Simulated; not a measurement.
**ZrO2 (P2_1/c): F_i (void), q = −1**

Aim: the structure, spin and electronic states of F_i (void) in ZrO2 (P2_1/c) with charge −1. The model is a cell of 96 host atoms with 1 F put in.

Program: an electronic-structure code. Level of theory: plane-wave PAW DFT, r2SCAN; relaxation and single points of a defect supercell at fixed charge in a uniform background. Results are calculated unless marked as measured.

## 1. Starting point

The cell holds 97 atoms: 32 Zr, 64 O and 1 F. Its edges and angles: a = 10.304 Å, b = 10.454 Å, c = 10.658 Å, α = 90.0°, β = 99.4°, γ = 90.0°. It derives from ZrO2 (space group P2_1/c). Nearest the centre at fractional (0.042, 0.491, 0.255): F97 at 0.00 Å, Zr28 at 2.04 Å, O59 at 2.04 Å, O30 at 2.04 Å, O29 at 2.04 Å, O60 at 2.07 Å, O8 at 2.25 Å, Zr49 at 2.57 Å. The cell carries charge −1.

Screening for the image-charge correction: ε∞ = principal values (4.99, 5.46, 5.48), ε0 = principal values (17.55, 22.75, 24.92), computed on the host (DFPT, PBEsol, on the r2SCAN cell), and a cell off the functional's own equilibrium shifts the ionic part.

The cell's shortest repeat is 10.3 Å.

## 2. Geometry, r2SCAN

Each atom starts 0.05 Å or so off its site in a random direction. Forces are taken at one point at (¼, ¼, ¼). The cell holds 1 electron more than the neutral one, with a uniform background that keeps it neutral on the whole.

qm1.relax/input.yaml

```yaml
crystal:
  lattice:
    - [10.30448712, 0.0, 0.00352834]
    - [0.0, 10.45403705, 0.0]
    - [-1.74354127, 0.0, 10.51483505]
  atoms:
    - { symbol: Zr, position: [0.36192815, 0.47894413, 0.39512011] }
    - { symbol: Zr, position: [0.36192815, 0.27105587, 0.14512011] }
    - { symbol: Zr, position: [0.13807185, 0.22894413, 0.35487989] }
[... 1 atom line left out ...]
    - { symbol: O, position: [0.0346024, 0.08315554, 0.42201239] }
    - { symbol: O, position: [0.0346024, 0.16684446, 0.17201239] }
[... 1 atom line left out ...]
    - { symbol: O, position: [0.22480158, 0.37868602, 0.23895345] }
    - { symbol: O, position: [0.27519842, 0.12131398, 0.26104655] }
    - { symbol: O, position: [0.22480158, 0.37131398, 0.48895345] }
    - { symbol: O, position: [0.4653976, 0.33315554, 0.32798761] }
    - { symbol: O, position: [0.4653976, 0.41684446, 0.07798761] }
[... 6 atom lines left out ...]
    - { symbol: O, position: [0.27519842, 0.12868602, 0.51104655] }
[... 2 atom lines left out ...]
    - { symbol: O, position: [0.22480158, 0.37131398, 0.98895345] }
[... 3 atom lines left out ...]
    - { symbol: Zr, position: [0.36192815, 0.77105587, 0.14512011] }
    - { symbol: Zr, position: [0.13807185, 0.72894413, 0.35487989] }
    - { symbol: Zr, position: [0.13807185, 0.52105587, 0.10487989] }
    - { symbol: O, position: [0.0346024, 0.58315554, 0.42201239] }
    - { symbol: O, position: [0.0346024, 0.66684446, 0.17201239] }
    - { symbol: O, position: [0.27519842, 0.62868602, 0.01104655] }
    - { symbol: O, position: [0.22480158, 0.87868602, 0.23895345] }
    - { symbol: O, position: [0.27519842, 0.62131398, 0.26104655] }
    - { symbol: O, position: [0.22480158, 0.87131398, 0.48895345] }
[... 5 atom lines left out ...]
    - { symbol: Zr, position: [0.13807185, 0.52105587, 0.60487989] }
    - { symbol: O, position: [0.0346024, 0.58315554, 0.92201239] }
    - { symbol: O, position: [0.0346024, 0.66684446, 0.67201239] }
    - { symbol: O, position: [0.27519842, 0.62868602, 0.51104655] }
[... 5 atom lines left out ...]
    - { symbol: Zr, position: [0.86192815, 0.47894413, 0.39512011] }
    - { symbol: Zr, position: [0.86192815, 0.27105587, 0.14512011] }
[... 5 atom lines left out ...]
    - { symbol: O, position: [0.72480158, 0.37868602, 0.23895345] }
    - { symbol: O, position: [0.77519842, 0.12131398, 0.26104655] }
    - { symbol: O, position: [0.72480158, 0.37131398, 0.48895345] }
    - { symbol: O, position: [0.9653976, 0.33315554, 0.32798761] }
    - { symbol: O, position: [0.9653976, 0.41684446, 0.07798761] }
    - { symbol: Zr, position: [0.86192815, 0.47894413, 0.89512011] }
[... 8 atom lines left out ...]
    - { symbol: O, position: [0.72480158, 0.37131398, 0.98895345] }
    - { symbol: O, position: [0.9653976, 0.33315554, 0.82798761] }
    - { symbol: O, position: [0.9653976, 0.41684446, 0.57798761] }
[... 1 atom line left out ...]
    - { symbol: Zr, position: [0.86192815, 0.77105587, 0.14512011] }
    - { symbol: Zr, position: [0.63807185, 0.72894413, 0.35487989] }
    - { symbol: Zr, position: [0.63807185, 0.52105587, 0.10487989] }
[... 2 atom lines left out ...]
    - { symbol: O, position: [0.77519842, 0.62868602, 0.01104655] }
[... 1 atom line left out ...]
    - { symbol: O, position: [0.77519842, 0.62131398, 0.26104655] }
[... 1 atom line left out ...]
    - { symbol: O, position: [0.9653976, 0.83315554, 0.32798761] }
    - { symbol: O, position: [0.9653976, 0.91684446, 0.07798761] }
[... 6 atom lines left out ...]
    - { symbol: O, position: [0.77519842, 0.62868602, 0.51104655] }
[... 5 atom lines left out ...]
    - { symbol: F, position: [0.042245, 0.490765, 0.254874] }
  host:
    repeats: [2, 2, 2]
    atoms:
      - { symbol: Zr, position: [0.7238563, 0.95788826, 0.79024022] }
      - { symbol: Zr, position: [0.7238563, 0.54211174, 0.29024022] }
      # ... 10 more atoms of the perfect host
total_charge: -1
basis:
  ecutwfc: 500
  xc_grid: 2
hamiltonian:
  xc: r2scan
  pseudopotentials: { kind: paw, paw: { folder: soft_1 } }
kpoints:
  mp_grid: { grid: [1, 1, 1], shift: [0.25, 0.25, 0.25] }
scf:
  occupations: { method: fixed }
  max_iter: 60
output:
  forces: true
  charged_corrections:
    epsilon: [[5.41, 0.0, 0.17], [0.0, 5.46, 0.0], [0.17, 0.0, 5.06]]
    static_epsilon: [[24.57, 0.0, 1.56], [0.0, 22.75, 0.0], [1.56, 0.0, 17.9]]
    defect_position: [0.042245, 0.490765, 0.254874]
relax:
  f_tol: 0.02
  max_steps: 80
  random_displacement: { amplitude: 0.05, seed: 1609 }
checkpoint:
  write: "../qm1.relax.run"
  compress: false
  write_wavefunctions: true
  write_every: 100000
```

Run with:

```
> dft run input.yaml --threads 4 --pin off --max-ram 15073MiB --backend cpu --events-out ev --progress --plain --runs-dir out
```

Numbers of over 12 decimals in the logs are rounded to 6 here.

Log:

```text
[... repeated set-up lines and file paths are left out, and long positions are rounded to six places ...]
Engine: dft, x86_64-unknown-linux-gnu
Pseudopotentials: kind: paw
Pseudopotential: Zr, paw, valence charge 12, recommended cutoff 500 eV (meta_gga), soft_1/Zr.paw
Pseudopotential: O, paw, valence charge 6, recommended cutoff 500 eV (meta_gga), soft_1/O.paw
Pseudopotential: F, paw, valence charge 7, recommended cutoff 500 eV (meta_gga), soft_1/F.paw
Functional definition: r2SCAN
  parameter k0 = 0.174
  parameter k1 = 0.065
  parameter a1 = 4.9479
  exchange = r2scan_x(k0 = k0, k1 = k1, a1 = a1)
  correlation = r2scan_c
Crystal: 97 atoms, lattice volume = 1132.759 Å³
Basis set: ecut = 500 eV, 28759 PW (Γ), exchange–correlation on 160×160×160 points (8 copies of the dense FFT grid, shifted against one another)
Bands: 485, of which v1, the nominal top of the filled ones, is band 388 counted from 1 (387 counted from 0)
Symmetry: 1 space group operations
k-points: 1
Non-local potential: Zr, projectors of the file, l = 0: 3, l = 1: 2, l = 2: 2, l = 3: 1
Non-local potential: O, projectors of the file, l = 0: 2, l = 1: 2, l = 2: 1
Non-local potential: F, projectors of the file, l = 0: 2, l = 1: 2, l = 2: 1
PAW form: soft (Blöchl's): semilocal exchange-correlation on the pseudo side does not see the compensation charge
PAW frozen core: Zr, regenerated for the run's functional (the file was generated under x = pbe(κ = 0.804, μ = 0.219515), c = pbe(β = 0.066725))
PAW frozen core: O, regenerated for the run's functional (the file was generated under x = pbe(κ = 0.804, μ = 0.219515), c = pbe(β = 0.066725))
PAW frozen core: F, regenerated for the run's functional (the file was generated under x = pbe(κ = 0.804, μ = 0.219515), c = pbe(β = 0.066725))
PAW one-centre angular grid: Zr, 590 points (default); XC on 160 Gauss nodes
PAW one-centre angular grid: O, 302 points (default); XC on 160 Gauss nodes
PAW one-centre angular grid: F, 302 points (default); XC on 160 Gauss nodes
Initial density: superposition of atomic densities (chi_scale 0.1, normalization cell, long waves kept (reshape's long-wave potential 0.50 eV rms))
Initial wavefunctions: pseudopotential atomic-orbital guess
Functional: x = r2scan, c = r2scan; τ floored in thin density (d = 2e-4 eV/Å³)
SCF iter   1: F=—  HF=-171631.505656 eV  |F-HF|=—  |Δ(HF+E_count)|=         —  Δρ=1.39e-1  dr2=4.11e2  dr2_τ=1.50e1  ethr=3.10e-3  ⟨swp⟩=5.0  Hψ=1362  notcnv=0  defer=90
preconditioner: auto → Resta (q_TF=auto, 2.562 Å⁻¹)  ε∞=5.2  [insulator: Δε(μ)=0.091 eV  Ē_g=12.347 eV  n_scr=316 (ndim 8)  ℏωp=25.2 eV  f_vac=0.000  ε∞_Penn≈5.2]
SCF iter   2: F=—  HF=-171636.226200 eV  |F-HF|=—  |Δ(HF+E_count)|=    4.72e0  Δρ=9.89e-2  dr2=7.85e1  dr2_τ=9.97e0  ethr=3.10e-3  ⟨swp⟩=5.0  Hψ=2023  notcnv=0  defer=94
SCF iter   3: F=—  HF=-171620.498289 eV  |F-HF|=—  |Δ(HF+E_count)|=    1.57e1  Δρ=5.12e-2  dr2=2.69e1  dr2_τ=1.03e0  ethr=3.10e-3  ⟨swp⟩=4.0  Hψ=1242  notcnv=0  defer=94
SCF iter   4: F=—  HF=-171615.823231 eV  |F-HF|=—  |Δ(HF+E_count)|=    4.68e0  Δρ=1.93e-2  dr2=2.51e0  dr2_τ=2.20e-1  ethr=3.10e-3  ⟨swp⟩=4.0  Hψ=1062  notcnv=0  defer=91
SCF iter   5: F=—  HF=-171615.821339 eV  |F-HF|=—  |Δ(HF+E_count)|=   1.89e-3  Δρ=1.09e-2  dr2=1.14e0  dr2_τ=1.12e-1  ethr=3.24e-4  ⟨swp⟩=4.0  Hψ=793  notcnv=0  defer=93
SCF iter   6: F=—  HF=-171615.575324 eV  |F-HF|=—  |Δ(HF+E_count)|=   2.46e-1  Δρ=2.28e-3  dr2=6.42e-2  dr2_τ=3.90e-3  ethr=1.46e-4  ⟨swp⟩=3.0  Hψ=782  notcnv=0  defer=95
SCF iter   7: F=—  HF=-171615.578591 eV  |F-HF|=—  |Δ(HF+E_count)|=   3.27e-3  Δρ=2.06e-3  dr2=5.54e-2  dr2_τ=3.22e-3  ethr=8.27e-6  ⟨swp⟩=4.0  Hψ=763  notcnv=0  defer=95
SCF iter   8: F=—  HF=-171615.569978 eV  |F-HF|=—  |Δ(HF+E_count)|=   8.61e-3  Δρ=8.62e-4  dr2=9.66e-3  dr2_τ=3.36e-4  ethr=7.14e-6  ⟨swp⟩=3.0  Hψ=781  notcnv=0  defer=95
SCF iter   9: F=—  HF=-171615.566484 eV  |F-HF|=—  |Δ(HF+E_count)|=   3.49e-3  Δρ=3.65e-4  dr2=2.42e-3  dr2_τ=7.91e-5  ethr=1.25e-6  ⟨swp⟩=3.0  Hψ=658  notcnv=0  defer=95
SCF iter  10: F=—  HF=-171615.565959 eV  |F-HF|=—  |Δ(HF+E_count)|=   5.25e-4  Δρ=7.45e-5  dr2=8.74e-5  dr2_τ=3.88e-6  ethr=3.11e-7  ⟨swp⟩=4.0  Hψ=662  notcnv=0  defer=95
SCF iter  11: F=—  HF=-171615.565951 eV  |F-HF|=—  |Δ(HF+E_count)|=   7.34e-6  Δρ=3.32e-5  dr2=1.09e-5  dr2_τ=1.20e-6  ethr=1.13e-8  ⟨swp⟩=4.0  Hψ=757  notcnv=0  defer=95
SCF iter  12: F=-171615.565949 eV  HF=-171615.565949 eV  |F-HF|=1.49e-7  |Δ(HF+E_count)|=   1.76e-6  Δρ=8.13e-6  dr2=6.28e-7  dr2_τ=8.96e-8  ethr=1.29e-9  ⟨swp⟩=5.0  Hψ=1435  notcnv=0
SCF 1 converged in 12 iterations: F = -171615.565949 eV  dr2 = 6.28e-7
  greatest PAW one-centre occupation: 1.005 electrons in one spin orbital (limit 2), on the Zr atom at site 27 (counted from 0), in its partial waves of l = 0
relax step   1: F+E_penalty+E_count = -171615.56594933 eV  Δ(F+E_penalty+E_count) = +0.000e0 eV  max|allowed force component| = 5.337e0 eV/Å  Δτ_max = 0.0000 Å  (12 SCF iters, dr2 threshold 1.00e-5 eV, accepted)
[... the SCF cycles and remarks between the steps are left out from here to the last step ...]
relax step   2: F+E_penalty+E_count = -171619.41905360 eV  Δ(F+E_penalty+E_count) = -3.853e0 eV  max|allowed force component| = 1.473e0 eV/Å  Δτ_max = 0.1949 Å  (6 SCF iters, dr2 threshold 1.00e-4 eV, accepted)
relax step   3: F+E_penalty+E_count = -171620.30716753 eV  Δ(F+E_penalty+E_count) = -8.881e-1 eV  max|allowed force component| = 7.872e-1 eV/Å  Δτ_max = 0.1955 Å  (6 SCF iters, dr2 threshold 1.00e-4 eV, accepted)
relax step   4: F+E_penalty+E_count = -171620.66647528 eV  Δ(F+E_penalty+E_count) = -3.593e-1 eV  max|allowed force component| = 3.066e-1 eV/Å  Δτ_max = 0.2000 Å  (6 SCF iters, dr2 threshold 4.72e-5 eV, accepted)
relax step   5: F+E_penalty+E_count = -171620.68379112 eV  Δ(F+E_penalty+E_count) = -1.732e-2 eV  max|allowed force component| = 5.923e-1 eV/Å  Δτ_max = 0.1874 Å  (6 SCF iters, dr2 threshold 1.43e-5 eV, accepted)
relax step   6: F+E_penalty+E_count = -171620.73164943 eV  Δ(F+E_penalty+E_count) = -4.786e-2 eV  max|allowed force component| = 1.286e-1 eV/Å  Δτ_max = 0.0561 Å  (5 SCF iters, dr2 threshold 5.32e-5 eV, accepted)
relax step   7: F+E_penalty+E_count = -171620.73663624 eV  Δ(F+E_penalty+E_count) = -4.987e-3 eV  max|allowed force component| = 2.943e-2 eV/Å  Δτ_max = 0.0204 Å  (6 SCF iters, dr2 threshold 1.03e-6 eV, accepted)
SCF iter   1: F=—  HF=-171620.737568 eV  |F-HF|=—  |Δ(HF+E_count)|=         —  Δρ=3.13e-4  dr2=7.94e-4  dr2_τ=7.67e-3  ethr=1.01e-6  ⟨swp⟩=4.0  Hψ=923  notcnv=0  defer=95
SCF iter   2: F=—  HF=-171620.738836 eV  |F-HF|=—  |Δ(HF+E_count)|=   1.27e-3  Δρ=1.30e-4  dr2=1.52e-4  dr2_τ=1.10e-5  ethr=1.02e-7  ⟨swp⟩=2.0  Hψ=874  notcnv=0  defer=93
SCF iter   3: F=—  HF=-171620.738807 eV  |F-HF|=—  |Δ(HF+E_count)|=   2.84e-5  Δρ=3.52e-5  dr2=9.86e-6  dr2_τ=1.41e-6  ethr=1.95e-8  ⟨swp⟩=2.0  Hψ=748  notcnv=0  defer=93
SCF iter   4: F=—  HF=-171620.736985 eV  |F-HF|=—  |Δ(HF+E_count)|=   1.82e-3  Δρ=1.49e-5  dr2=1.79e-6  dr2_τ=2.42e-7  ethr=1.27e-9  ⟨swp⟩=2.0  Hψ=748  notcnv=0  defer=93
SCF iter   5: F=—  HF=-171620.736985 eV  |F-HF|=—  |Δ(HF+E_count)|=   2.07e-8  Δρ=4.38e-6  dr2=1.52e-7  dr2_τ=2.17e-8  ethr=2.30e-10  ⟨swp⟩=2.0  Hψ=652  notcnv=0  defer=93
SCF iter   6: F=-171620.736985 eV  HF=-171620.736985 eV  |F-HF|=1.02e-9  |Δ(HF+E_count)|=   4.46e-8  Δρ=1.39e-6  dr2=1.39e-8  dr2_τ=1.98e-9  ethr=1.29e-11  ⟨swp⟩=4.0  Hψ=1285  notcnv=0
SCF 8 converged in 6 iterations: F = -171620.736985 eV  dr2 = 1.39e-8
relax step   8: F+E_penalty+E_count = -171620.73698514 eV  Δ(F+E_penalty+E_count) = -3.489e-4 eV  max|allowed force component| = 3.498e-3 eV/Å  Δτ_max = 0.0086 Å  (6 SCF iters, accepted)
NSCF: frozen V_eff on 1 k-points
the band table was solved once a step of the walk had ended and its energy, with any forces and stress, was formed, with the checks that follow a solve (1987 applications of the Hamiltonian). They found nothing against the state; [...]
iter 1 solved again at ethr=1.82e-12 eV; its pass at ethr=3.10e-3 eV (dr2=1.41e-8 eV) is discarded
SCF iter   1: F=—  HF=-171620.736985 eV  |F-HF|=—  |Δ(HF+E_count)|=         —  Δρ=1.39e-6  dr2=1.40e-8  dr2_τ=1.99e-9  ethr=1.82e-12  ⟨swp⟩=2.0  Hψ=1709  notcnv=0
SCF iter   2: F=-171620.736985 eV  HF=-171620.736985 eV  |F-HF|=2.07e-9  |Δ(HF+E_count)|=   1.63e-9  Δρ=6.20e-7  dr2=3.20e-9  dr2_τ=4.17e-10  ethr=1.80e-12  ⟨swp⟩=3.0  Hψ=1137  notcnv=0
SCF 9 converged in 2 iterations: F = -171620.736985 eV  dr2 = 3.20e-9
NSCF: frozen V_eff on 1 k-points
the band table was solved once a step of the walk had ended and its energy, with any forces and stress, was formed, with the checks that follow a solve (1359 applications of the Hamiltonian). They found nothing against the state; [...]
SCF converged after 2 iterations
Free energy (F): -171620.736985 eV
Harris-Foulkes:  -171620.736985 eV  (|F-HF|=2.07e-9)
Internal energy: -171620.736985 eV  (E = F + TS)
E sigma→0 (E₀):  -171620.736985 eV
Fermi energy:    10.165595 eV
--- Per-component energies (eV) ---
  E_band       = -3580.734026
  E_kinetic    = 21261.644318
  E_local      = -40117.739374  (includes V_loc(G=0)·N_el)
  E_nonlocal   = 5687.327927
  E_hartree    = 14005.100804
  E_xc         = -9474.818552
  E_vxc        = -13242.556296  (∫ρ·V_xc dr)
  E_paw        = -106129.556820  (= ΣΔE_a)
  E_vpaw       = -5989.320905  (= ΣTr[D̂ρ^β])
  E_aug_tail   = 0.017381  (compensation charges beyond the density's cutoff)
  E_vtau       = 809.691601  (kinetic-family band-sum trace: ∫τ·v_τ [+ j·A + Jᵃ·Aᵃ] dr)
  E_ewald      = -56845.365307
  E_core_change = -7.347362  (= ΣΔE_core)
  E_smearing   = -0.000000  (= −TS)
  E_closure    = 0.000000  (closes the sum)
  E_deformation_potential = -20.209997  (in the stress; not in F)
  Σ components = -171620.736985   (vs F -171620.736985, Δ=0.00e0)
--- Forces (eV/Å), atoms counted from 1 ---
  atom   1  Zr    -0.00173766     0.00154343    -0.00099141
  atom   2  Zr    -0.00111428     0.00040335     0.00044464
  [... 5 atoms left out ...]
  atom   8  O      0.00025080     0.00012345    -0.00263620
  [... 18 atoms left out ...]
  atom  27  Zr    -0.00011144    -0.00233311    -0.00113392
  atom  28  Zr     0.00200088     0.00071234     0.00171721
  atom  29  O     -0.00129002     0.00094026    -0.00215194
  atom  30  O     -0.00021804     0.00292051     0.00029856
  [... 2 atoms left out ...]
  atom  33  O      0.00319103     0.00161569    -0.00055133
  [... 15 atoms left out ...]
  atom  49  Zr    -0.00133095    -0.00124740     0.00144316
  [... 9 atoms left out ...]
  atom  59  O     -0.00237578    -0.00043501    -0.00126065
  atom  60  O      0.00057527    -0.00097910     0.00218027
  [... 36 atoms left out ...]
  atom  97  F      0.00087492    -0.00235317    -0.00265123
  max |Σ_I F_I| component: 1.17e-3 eV/Å
--- Charged-cell corrections in eV (Makov–Payne, q = -1.000 e, ε = [[24.570, 0.000, 1.560], [0.000, 22.750, 0.000], [1.560, 0.000, 17.900]]) ---
  F (periodic)     = -171620.736985  (uncorrected; the corrections below are reported, never added to it)
  E_corr1          = +0.090423  (monopole, q²α_M/2ε̄L, of the cell on which ε is isotropic)
  F Makov-Payne    = -171620.646562  (F + E_corr1; no measured alignment; for a localised charge, not one spread in a band: unchecked)
  no potential alignment in this run, which stands beside a crystal: run the host's input off dft write-host-input, and read the two finished runs by dft place-levels (neither reads a slab, a wire or a sheet, whose cell leaves a vacuum)
--- Band table (eV) ---
  k-point 0: bands = ["-39.1278", "-38.9820", "-38.9685", "-38.9586", [... 477 left out ...] "17.5580", "17.5770", "17.6347", "17.6673"]
--- Relaxed structure (8 steps of the walk, 8 accepted, 0 SCFs on fresh bases) ---
  F+E_penalty+E_count = -171620.73698514 eV   max|allowed force component| = 3.498e-3 eV/Å
  atoms:
    - { symbol: Zr, position: [0.360122, 0.476939, 0.393097] }
    - { symbol: Zr, position: [0.363389, 0.269834, 0.144017] }
    [... 5 atoms left out ...]
    - { symbol: O, position: [0.232785, 0.372521, 0.237785] }
    [... 18 atoms left out ...]
    - { symbol: Zr, position: [0.129691, 0.722526, 0.352045] }
    - { symbol: Zr, position: [0.132850, 0.519764, 0.111284] }
    - { symbol: O, position: [0.013091, 0.626639, 0.461983] }
    - { symbol: O, position: [0.042832, 0.691867, 0.152348] }
    [... 2 atoms left out ...]
    - { symbol: O, position: [0.278969, 0.622953, 0.261709] }
    [... 15 atoms left out ...]
    - { symbol: Zr, position: [0.874456, 0.483224, 0.394971] }
    [... 9 atoms left out ...]
    - { symbol: O, position: [0.954604, 0.316392, 0.335651] }
    - { symbol: O, position: [0.961787, 0.413145, 0.076451] }
    [... 36 atoms left out ...]
    - { symbol: F, position: [0.064113, 0.515869, 0.292915] }
```

The job ended after 6.6 min (4 threads of Intel Xeon Platinum 8259CL at 2.50GHz (Skylake/Cascade Lake), shared host; peak memory 4.3 GiB).

The steps of the relaxation:

```csv
step,energy less that of the first step (eV),largest force component (eV/Å)
1,0.0000,5.3366
2,-3.8531,1.4729
3,-4.7412,0.7872
4,-5.1005,0.3066
5,-5.1178,0.5923
6,-5.1657,0.1286
7,-5.1707,0.0294
8,-5.1710,0.0035
```

The atoms that moved most (Å, from the sites as typed, ahead of the random displacement, the mean shift of all atoms taken out):

```csv
atom,dx,dy,dz,length
O29,-0.288,0.453,0.422,0.682
F97,0.162,0.261,0.401,0.505
O30,0.122,0.260,-0.205,0.353
O42,-0.085,-0.104,0.236,0.272
O59,-0.121,-0.177,0.082,0.230
Zr49,0.133,0.043,0.000,0.139
O84,-0.060,0.123,-0.006,0.137
O8,0.088,-0.066,-0.011,0.110
```

The largest force component ends at 0.0035 eV/Å, within the tolerance of 0.02 eV/Å. The energy fell by 5.17 eV, counted from the randomly displaced start.

Neighbours of F97 at the end:

```csv
atom,distance (Å)
Zr28,2.168
O29,2.275
Zr27,2.320
O30,2.360
Zr49,2.411
O8,2.438
O59,2.449
O33,2.551
O60,2.606
```

[end of part 1 of 2]

[Logs are printed without paths, hosts, clocks, repeated set-up lines and the standing remarks that a program may print on its own settings, such as how far it seeks lower states.]

[Hosts, paths, dates, database ids (printed as entryN), source tags and the programs' standing remarks are cut or masked in the printed files.]

[A defect's name tells the site on which it was built; relaxed atoms can leave that site.]

[For some hosts the program warned that the k-mesh of the response run may be too coarse for force constants and the static dielectric constant; such warnings are not shown here.]
